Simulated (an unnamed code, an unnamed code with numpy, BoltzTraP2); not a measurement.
# WS2 (Tungstenite): gap and masses at several levels of theory, part 2 of 2

Aim: how much do the gap and the masses of WS2 (Tungstenite) depend on the level of theory, and what does each level cost?

unnamed code; DFT PBEsol, scalar-relativistic, plane waves, PAW (the session's first sound run).

So far, gap on the ground-state mesh (eV): step 2 (run at the given cell, PBEsol) 1.01; step 5 (effective masses, PBE with spin–orbit coupling, PBE spin-orbit) 1.00; step 6 (ground state, BLYP) 1.06; step 7 (effective masses, BLYP) 1.06; step 8 (ground state, r2SCAN) 1.16.

The database entry behind the starting cell differs from later determinations by our own check (an axis about 1.4 % long against later determinations), so it need not match the best structure at ambient conditions.

### 9. Effective masses, r2SCAN

Level of this step: DFT r2SCAN, scalar-relativistic, plane waves, PAW (unnamed code).

input.yaml reads:

```yaml
crystal:
  lattice:
    - [3.1800001247, 0.0, 0.0]
    - [-1.5900000623, 2.753960892, 0.0]
    - [0.0, 0.0, 12.5]
  atoms:
    - { symbol: W, position: [0.3333333333, 0.6666666667, 0.25] }
    - { symbol: W, position: [0.6666666667, 0.3333333333, 0.75] }
    - { symbol: S, position: [0.3333333333, 0.6666666667, 0.625609959] }
    - { symbol: S, position: [0.6666666667, 0.3333333333, 0.125609959] }
    - { symbol: S, position: [0.3333333333, 0.6666666667, 0.874390041] }
    - { symbol: S, position: [0.6666666667, 0.3333333333, 0.374390041] }
kpoints:
  mp_grid: { grid: [12, 12, 4] }
hamiltonian:
  xc: r2scan
scf:
  occupations: { method: gaussian, width: 0.01 }
  n_extra_bands: 12
output:
  eigenvalues: true
  eigenstates:
    kpoints:
      - [0.173461872, 0.173461872, 0.0]
      - [0.177510773, 0.171437421, 0.0]
      - [0.173461872, 0.176968323, 0.0]
      - [0.173461872, 0.173461872, 0.015915494]
      - [0.176324878, 0.174509805, 0.0]
      - [0.176324878, 0.169550933, 0.0]
      - [0.176324878, 0.172030369, 0.011253954]
      - [0.176324878, 0.172030369, -0.011253954]
      [... 151 more points cut here ...]
checkpoint:
  read: start.run
  write: ck
  compress: false
  write_wavefunctions: false
  write_every: 100000
```

Started as:

```
dft run input.yaml --threads 4 --pin off --max-ram 16384MiB --backend cpu --events-out ev --progress --plain --runs-dir out
```

Numbers of over 12 decimals in the logs are rounded to 6 here.

The log of the run:

```text
[...]
Crystal: 6 atoms, lattice volume = 109.470 Å³
Basis set: ecut = 500 eV, 2775 PW (Γ), exchange–correlation on 96×96×384 points (64 copies of the dense FFT grid, shifted against one another)
Bands: 38, of which v1, the nominal top of the filled ones, is band 26 counted from 1 (25 counted from 0)
Symmetry: 24 space group operations
[...]
k-points: 57 of 576
[...]
--- Band table (eV; the first three rows and the last of 57) ---
  k-point 0: bands = [... 22 lower, 8.6843, 9.4375, 10.0399, 11.1605, 13.5367, 13.5367, 13.5443, 13.5443, ... 8 higher]
  k-point 1: bands = [... 22 lower, 8.6780, 8.9374, 10.4204, 11.0807, 13.5351, 13.5351, 13.5378, 13.5378, ... 8 higher]
  k-point 2: bands = [... 22 lower, 8.6628, 8.6628, 10.8339, 10.8339, 13.5333, 13.5333, 13.5333, 13.5333, ... 8 higher]
  k-point 56: bands = [... 22 lower, 7.9391, 7.9391, 10.4248, 10.4248, 12.3581, 12.3581, 13.9819, 13.9819, ... 8 higher]
[key lines of the parts left out:]
SCF converged after 3 iterations
Free energy (F): -24423.286808 eV
Fermi energy:    11.739847 eV
```

It took 6.1 s on 4 threads of AMD EPYC 9R45, shared host; peak memory 0.94 GiB; 23 s of CPU time.

This step gave:

| Quantity | Value |
| --- | --- |
| gap | 1.154 eV |
| least direct gap at the extrema | 1.845 eV |

Principal masses from central differences at 0.008 and 0.03 1/Å; none where several bands meet, where no mass tensor could be fitted or where the gap at the point is too small for a parabola. Band extrema:

| band | point | k1 | k2 | k3 | valleys in the zone | degeneracy | E - E_VBM (eV) | direct gap there (eV) | m1 (m_e) | m2 (m_e) | m3 (m_e) | DOS mass of one valley (m_e) | conductivity mass (m_e) | non-parabolicity (1/eV) |
| --- | --- | --- | --- | --- | --- | --- | --- | --- | --- | --- | --- | --- | --- | --- |
| conduction | Γ-K 0.52 | 0.1735 | 0.1735 | 0 | 6 | 1 | 1.154 | 2.758 | 0.524 | 0.542 | 0.6 | 0.554 | 0.553 | - |
| conduction | K | 0.3333 | 0.3333 | 0 | 2 | 2 | 1.197 | 1.845 | - | - | - | - | - | - |
| valence | Γ | 0 | 0 | 0 | 1 | 1 | 0 | 2.376 | 0.604 | 0.604 | 0.762 | 0.653 | 0.649 | - |

The gap goes from 1.00 eV at the first level to 1.15 eV.

### 10. Self-consistent run, PBE

This step: DFT PBE, scalar-relativistic, plane waves, PAW (unnamed code).

input.yaml, the sections that differ from step 9:

```yaml
hamiltonian:
  xc: pbe
scf:
  occupations: { method: gaussian, width: 0.01 }
output:
  forces: true
  stress: true
  eigenvalues: true
  populations: true
  write_density: true
  write_potential: true
  elf: true
  volumetric_format: npy
# crystal, kpoints: as in step 9
# checkpoint: removed
```

The log of the run:

```text
[...]
Crystal: 6 atoms, lattice volume = 109.470 Å³
Basis set: ecut = 420 eV, 2129 PW (Γ), exchange–correlation on 48×48×180 points (8 copies of the dense FFT grid, shifted against one another)
Bands: 32, of which v1, the nominal top of the filled ones, is band 26 counted from 1 (25 counted from 0)
Symmetry: 24 space group operations
[...]
k-points: 57 of 576
[...]
k-point 2: bands = [... 22 lower, 8.9412, 8.9412, 10.9813, 10.9813, 13.5092, 13.5092, 13.5092, 13.5092, ... 2 higher]
  k-point 56: bands = [... 22 lower, 8.2459, 8.2459, 10.5964, 10.5964, 12.4075, 12.4075, 13.9516, 13.9516, ... 2 higher]
--- Löwdin populations: 6 sites ---
  site symbol       q [e]
     0      W     13.5376
     1      W     13.5376
     2      S      6.1130
     3      S      6.1130
     4      S      6.1130
     5      S      6.1130
  spilling = 0.009091 (of n_electrons = 52.000000)
[key lines of the parts left out:]
SCF converged after 6 iterations
Free energy (F): -24382.793812 eV
Fermi energy:    11.811788 eV
P = ⅓ Tr σ = 3.0668 GPa (30.668 kbar)
```

Run time: 1.3 s. Hardware: 4 threads; peak memory 0.64 GiB; 4.7 s of CPU time.

This step gave:

- free energy: -24382.7938 eV
- pressure: 3.067 GPa
- energy per atom: -4063.7990 eV
- gap on the ground-state mesh: 1.051 eV
- direct gap on the ground-state mesh: 1.722 eV

Against step 8 (now PBE and cutoff 420 eV), the gap on the ground-state mesh goes from 1.16 to 1.05 eV, the pressure goes from 1.03 GPa to 3.07 GPa and the direct gap on the ground-state mesh goes from 1.84 eV to 1.72 eV.

### 11. Curvature at the band edges, PBE

input.yaml, the sections that differ from step 10:

```yaml
scf:
  occupations: { method: gaussian, width: 0.01 }
  n_extra_bands: 12
output:
  eigenvalues: true
  eigenstates:
    kpoints:
      - [0.173217888, 0.173217888, 0.0]
      - [0.17726679, 0.171193437, 0.0]
      - [0.173217888, 0.17672434, 0.0]
      - [0.173217888, 0.173217888, 0.015915494]
      - [0.176080894, 0.174265821, 0.0]
      - [0.176080894, 0.169306949, 0.0]
      - [0.176080894, 0.171786385, 0.011253954]
      - [0.176080894, 0.171786385, -0.011253954]
      [... 151 more points cut here ...]
checkpoint:
  read: start.run
  write: ck
  compress: false
  write_wavefunctions: false
  write_every: 100000
# crystal, kpoints, hamiltonian: as in step 10
```

The log of the run:

```text
[...]
Crystal: 6 atoms, lattice volume = 109.470 Å³
Basis set: ecut = 420 eV, 2129 PW (Γ)
Bands: 38, of which v1, the nominal top of the filled ones, is band 26 counted from 1 (25 counted from 0)
Symmetry: 24 space group operations
[...]
k-points: 57 of 576
[...]
--- Band table (eV; the first three rows and the last of 57) ---
  k-point 0: bands = [... 22 lower, 8.9616, 9.6968, 10.2007, 11.2864, 13.5117, 13.5117, 13.5184, 13.5184, ... 8 higher]
  k-point 1: bands = [... 22 lower, 8.9556, 9.1936, 10.5854, 11.2124, 13.5104, 13.5104, 13.5133, 13.5133, ... 8 higher]
  k-point 2: bands = [... 22 lower, 8.9412, 8.9412, 10.9812, 10.9812, 13.5092, 13.5092, 13.5092, 13.5092, ... 8 higher]
  k-point 56: bands = [... 22 lower, 8.2459, 8.2459, 10.5964, 10.5964, 12.4075, 12.4075, 13.9515, 13.9515, ... 8 higher]
[key lines of the parts left out:]
SCF converged after 3 iterations
Free energy (F): -24382.793836 eV
Fermi energy:    11.811753 eV
```

Elapsed: 3.2 s, on 4 threads; peak memory 0.71 GiB.

This step gave:

```
gap                             : 1.046 eV
least direct gap at the extrema : 1.722 eV
```

Principal masses from central differences at 0.008 and 0.03 1/Å; none where several bands meet, where no mass tensor could be fitted or where the gap at the point is too small for a parabola. Band extrema:

| band | point | k1 | k2 | k3 | valleys in the zone | degeneracy | E - E_VBM (eV) | direct gap there (eV) | m1 (m_e) | m2 (m_e) | m3 (m_e) | DOS mass of one valley (m_e) | conductivity mass (m_e) | non-parabolicity (1/eV) |
| --- | --- | --- | --- | --- | --- | --- | --- | --- | --- | --- | --- | --- | --- | --- |
| conduction | Γ-K 0.52 | 0.1732 | 0.1732 | 0 | 6 | 1 | 1.046 | 2.577 | 0.534 | 0.552 | 0.605 | 0.563 | 0.562 | - |
| conduction | K | 0.3333 | 0.3333 | 0 | 2 | 2 | 1.121 | 1.722 | - | - | - | - | - | - |
| valence | Γ | 0 | 0 | 0 | 1 | 1 | 0 | 2.225 | 0.624 | 0.624 | 0.825 | 0.685 | 0.679 | - |

The gap goes from 1.00 eV at the first level to 1.05 eV.

### 12. Ground state, LDA

The same cell under LDA, so that only the level of theory changes.

This step: DFT LDA, scalar-relativistic, plane waves, PAW (unnamed code).

input.yaml, the sections that differ from step 11:

```yaml
hamiltonian:
  xc: lda
scf:
  occupations: { method: gaussian, width: 0.01 }
output:
  forces: true
  stress: true
  eigenvalues: true
  populations: true
# crystal, kpoints: as in step 11
# checkpoint: removed
```

The log of the run:

```text
[...]
Crystal: 6 atoms, lattice volume = 109.470 Å³
Basis set: ecut = 420 eV, 2129 PW (Γ)
Bands: 32, of which v1, the nominal top of the filled ones, is band 26 counted from 1 (25 counted from 0)
Symmetry: 24 space group operations
[...]
k-points: 57 of 576
[...]
k-point 2: bands = [... 22 lower, 8.6769, 8.6769, 10.7070, 10.7070, 13.2196, 13.2196, 13.2196, 13.2196, ... 2 higher]
  k-point 56: bands = [... 22 lower, 8.0123, 8.0123, 10.2986, 10.2986, 12.0926, 12.0926, 13.5845, 13.5845, ... 2 higher]
--- Löwdin populations: 6 sites ---
  site symbol       q [e]
     0      W     13.5734
     1      W     13.5734
     2      S      6.0958
     3      S      6.0958
     4      S      6.0958
     5      S      6.0958
  spilling = 0.009036 (of n_electrons = 52.000000)
[key lines of the parts left out:]
SCF converged after 7 iterations
Free energy (F): -23743.304838 eV
Fermi energy:    11.501566 eV
P = ⅓ Tr σ = -4.8501 GPa (-48.501 kbar)
```

The job ended after 1.2 s (4 threads; peak memory 0.62 GiB; 4.4 s of CPU time).

Numbers from this step:

```
free energy                         : -23743.3048 eV
pressure                            : -4.850 GPa
energy per atom                     : -3957.2175 eV
gap on the ground-state mesh        : 0.9741 eV
direct gap on the ground-state mesh : 1.699 eV
```

Against step 6 (now LDA), the gap on the ground-state mesh goes from 1.06 to 0.974 eV and the direct gap on the ground-state mesh goes from 1.73 eV to 1.70 eV.

### 13. Effective masses, LDA

input.yaml, the sections that differ from step 12:

```yaml
scf:
  occupations: { method: gaussian, width: 0.01 }
  n_extra_bands: 12
output:
  eigenvalues: true
  eigenstates:
    kpoints:
      - [0.174232205, 0.174232205, 0.0]
      - [0.178281106, 0.172207754, 0.0]
      - [0.174232205, 0.177738656, 0.0]
      - [0.174232205, 0.174232205, 0.015915494]
      - [0.177095211, 0.175280138, 0.0]
      - [0.177095211, 0.170321266, 0.0]
      - [0.177095211, 0.172800702, 0.011253954]
      - [0.177095211, 0.172800702, -0.011253954]
      [... 151 more points cut here ...]
checkpoint:
  read: start.run
  write: ck
  compress: false
  write_wavefunctions: false
  write_every: 100000
# crystal, kpoints, hamiltonian: as in step 12
```

The log of the run:

```text
[...]
Crystal: 6 atoms, lattice volume = 109.470 Å³
Basis set: ecut = 420 eV, 2129 PW (Γ)
Bands: 38, of which v1, the nominal top of the filled ones, is band 26 counted from 1 (25 counted from 0)
Symmetry: 24 space group operations
[...]
k-points: 57 of 576
[...]
--- Band table (eV; the first three rows and the last of 57) ---
  k-point 0: bands = [... 22 lower, 8.6973, 9.4784, 9.8732, 11.0146, 13.2219, 13.2219, 13.2285, 13.2285, ... 8 higher]
  k-point 1: bands = [... 22 lower, 8.6913, 8.9287, 10.3007, 10.9404, 13.2206, 13.2206, 13.2238, 13.2238, ... 8 higher]
  k-point 2: bands = [... 22 lower, 8.6768, 8.6768, 10.7070, 10.7070, 13.2196, 13.2196, 13.2196, 13.2196, ... 8 higher]
  k-point 56: bands = [... 22 lower, 8.0123, 8.0123, 10.2985, 10.2985, 12.0926, 12.0926, 13.5845, 13.5845, ... 8 higher]
[key lines of the parts left out:]
SCF converged after 3 iterations
Free energy (F): -23743.304838 eV
Fermi energy:    11.501559 eV
```

Wall time 3.2 s (4 threads); peak memory 0.71 GiB; 12 s of CPU time.

Numbers from this step:

```
gap                             : 0.9678 eV
least direct gap at the extrema : 1.699 eV
```

Principal masses from central differences at 0.008 and 0.03 1/Å; none where several bands meet, where no mass tensor could be fitted or where the gap at the point is too small for a parabola. Band extrema:

| band | point | k1 | k2 | k3 | valleys in the zone | degeneracy | E - E_VBM (eV) | direct gap there (eV) | m1 (m_e) | m2 (m_e) | m3 (m_e) | DOS mass of one valley (m_e) | conductivity mass (m_e) | non-parabolicity (1/eV) |
| --- | --- | --- | --- | --- | --- | --- | --- | --- | --- | --- | --- | --- | --- | --- |
| conduction | Γ-K 0.52 | 0.1742 | 0.1742 | 0 | 6 | 1 | 0.9678 | 2.515 | 0.508 | 0.533 | 0.59 | 0.543 | 0.542 | - |
| conduction | K | 0.3333 | 0.3333 | 0 | 2 | 2 | 1.078 | 1.699 | - | - | - | - | - | - |
| valence | Γ | 0 | 0 | 0 | 1 | 1 | 0 | 2.207 | 0.623 | 0.623 | 0.825 | 0.684 | 0.678 | - |

The gap goes from 1.00 eV at the first level to 0.97 eV.

### 14. The levels side by side

This step: a comparison of the levels above (unnamed code with numpy post-processing).

Conductivity masses. Electrons: from the curvature at the edge. Holes: from the curvature at the edge. CPU times add up the ground-state, band and mass runs of each level on shared hosts; where the first level's ground state is a relaxation, they do not compare like with like.

| level | gap (eV) | VBM | CBM | electron conductivity mass (mₑ) | hole conductivity mass (mₑ) | CPU (s) |
| --- | --- | --- | --- | --- | --- | --- |
| PBEsol, PAW | 1.002 | Γ | Γ–K at 0.52 | 0.546 | 0.677 | 49 |
| PBE, spin-orbit coupling, PAW | 0.996 | Γ | Γ–K at 0.52 | 0.578 | 0.676 | 455 |
| BLYP, PAW | 1.060 | Γ | Γ–K at 0.52 | 0.581 | 0.689 | 38 |
| r2SCAN, PAW | 1.154 | Γ | Γ–K at 0.52 | 0.553 | 0.649 | 75 |
| PBE, PAW | 1.046 | Γ | Γ–K at 0.52 | 0.562 | 0.679 | 37 |
| LDA, PAW | 0.968 | Γ | Γ–K at 0.52 | 0.542 | 0.678 | 37 |

### 15. What came out

| Item | Value |
| --- | --- |
| PBEsol, PAW | gap 1.00 eV, Γ to Γ–K at 0.52, electron conductivity mass 0.546 mₑ |
| PBE, spin-orbit coupling, PAW | gap 1.00 eV, Γ to Γ–K at 0.52, electron conductivity mass 0.578 mₑ |
| BLYP, PAW | gap 1.06 eV, Γ to Γ–K at 0.52, electron conductivity mass 0.581 mₑ |
| r2SCAN, PAW | gap 1.15 eV, Γ to Γ–K at 0.52, electron conductivity mass 0.553 mₑ |
| PBE, PAW | gap 1.05 eV, Γ to Γ–K at 0.52, electron conductivity mass 0.562 mₑ |
| LDA, PAW | gap 0.97 eV, Γ to Γ–K at 0.52, electron conductivity mass 0.542 mₑ |

**Reading.** The electron mass moves less than the gap (0.54 to 0.58 mₑ), so the choice among these levels matters little for it. At the common cell the levels leave pressures from -4.9 to 10.3 GPa; each relaxed on its own would give another gap. Spin–orbit coupling changes the gap by -0.05 eV. The widest gap comes from a level without spin–orbit coupling, which acts on the edges that have heavy-atom p or d character. Every level here is semilocal, and such functionals tend to give gaps that are too small, so their spread is no measure of the error. All levels share one cell, so the differences come from the level of theory, with the cutoffs and files that go with it. The order of the valleys is fragile: by their volume potentials in PBEsol the K valley drops below the Γ–K at 0.52 valley at a volume change of about +1.3 %.

[Launcher and loader lines and one remark on files are left out of these logs.]

[Logs are printed without paths, hosts, clocks, repeated set-up lines and the standing remarks that a program may print on its own settings, such as how far it seeks lower states.]

[Hosts, paths, dates, database ids (printed as entryN), source tags and the programs' standing remarks are cut or masked in the printed files.]
